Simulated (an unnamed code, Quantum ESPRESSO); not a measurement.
## TbS: vibrational entropy S against temperature, fitted and tested on a withheld row

System: TbS, 1 Tb and 1 S in the cell, space group Fm-3m. Cell as run: a = 3.863, b = 3.863, c = 3.863 Å, angles 60.0, 60.0, 60.0°, 2 atoms.

Method: DFT PBEsol, scalar-relativistic, plane waves, PseudoDojo norm-conserving, 4f in core pseudopotentials (Quantum ESPRESSO 7.5). Settings shared by all rows: cutoff 42 Ry, 12×12×12 k-mesh, Marzari-Vanderbilt occupations, smearing width 0.02 Ry, 4×4×4 q-mesh, acoustic sum rule “crystal”, DOS mesh 14×14×14. The files freeze the 4f shell of Tb into the core, so its moment is left out. λ is 0.58 by Gaussian broadening on the dense mesh and 0.61 by the unnamed code's sums without a broadening; neither is converged in the meshes. These are harmonic frequencies at zero temperature: anharmonic shifts and linewidths and thermal expansion are left out. Spin-orbit coupling is left out, which can matter for the heavy elements here. The runs are without spin polarisation, although the cell has an odd electron count or an open d or f shell, so a magnetic state was not tested. The cutoff lies under the value recommended for these files.

Harmonic thermodynamic functions per atom, summed over the density of states scaled to three modes an atom; melting is ignored.

Results; the value marked ? is withheld:

```tsv
temperature (K)	vibrational entropy S (J/mol-atom/K)
0	0.00
50	4.11
100	11.70
200	24.11
300	33.03
400	39.77
500	45.12
600	49.55
700	53.33
800	56.61
900	59.52
1000	?
```

Q: Fit the rows given and predict the vibrational entropy S at temperature = 1000 K.

**Law.** At high temperature the harmonic entropy is S = 3R [ln(T/θ₀) + 1] + b/T², with kθ₀ the geometric mean of ħω, so S − 3R ln T is a straight line in 1/T² (3R = 24.943 J/(mol K), T in K). Only rows from 300 K up are used. In symbols, S − 3R ln T = c0 + c1 (10⁴/T²), with vibrational entropy S in J/mol-atom/K.

**Fit.** Least squares on 7 rows: the means are 0.0413953 for 10⁴/T² and -109.883 for S − 3R ln T; the sums about the means are Sxx = 0.00744136 and Sxy = 0.0690441. So c1 = Sxy/Sxx = 9.2784 and c0 = -109.883 − c1 × 0.0413953 = -110.267.

```tsv
temperature (K)	10⁴/T²	S − 3R ln T	computed	fit	computed − fit
300	0.11111	-109.2417	33.03	33.036	-0.006
400	0.0625	-109.6775	39.77	39.760	0.010
500	0.04	-109.8935	45.12	45.118	0.002
600	0.027778	-110.0112	49.55	49.552	-0.002
700	0.020408	-110.0762	53.33	53.329	0.001
800	0.015625	-110.1269	56.61	56.615	-0.005
900	0.012346	-110.1549	59.52	59.522	-0.002
```

The intercept is 3R (1 − ln θ₀), so θ₀ = exp(1 − c0/3R) = 226 K, or 157 cm⁻¹.

**Prediction.** At temperature = 1000 K, 10⁴/T² = 0.01, the fit gives S − 3R ln T = -110.1742, so the law predicts 62.129 J/mol-atom/K. The computed value is 62.12 J/mol-atom/K, 0.009 below the prediction (under 0.1 % of it). The row lies beyond the fitted rows, so this is an extrapolation.

Wall times in the study that this comes from, which may hold more runs than are used here (PBEsol, TbS, 2 atoms, k-mesh 12×12×12, cutoff 42 Ry, q-mesh 4×4×4), on shared hosts:

| program | run | hardware | wall time |
| --- | --- | --- | --- |
| Quantum ESPRESSO's ph.x | phonons by linear response | 4 MPI ranks of Intel Xeon 6975P-C (Granite Rapids) | 27 min |
| Quantum ESPRESSO's matdyn.x | phonon density of states, Eliashberg function | 1 thread of Intel Xeon 6975P-C (Granite Rapids) | 11 s |

Each time is that of one step. Some steps read the files of earlier runs, which need not all be listed here.

[Host names and launcher messages were left out of these logs when they were recorded.]

[Logs are printed without paths, hosts, clocks, repeated set-up lines and the standing remarks that a program may print on its own settings, such as how far it seeks lower states.]

[Hosts, paths, dates, database ids (printed as entryN), source tags and the programs' standing remarks are cut or masked in the printed files.]
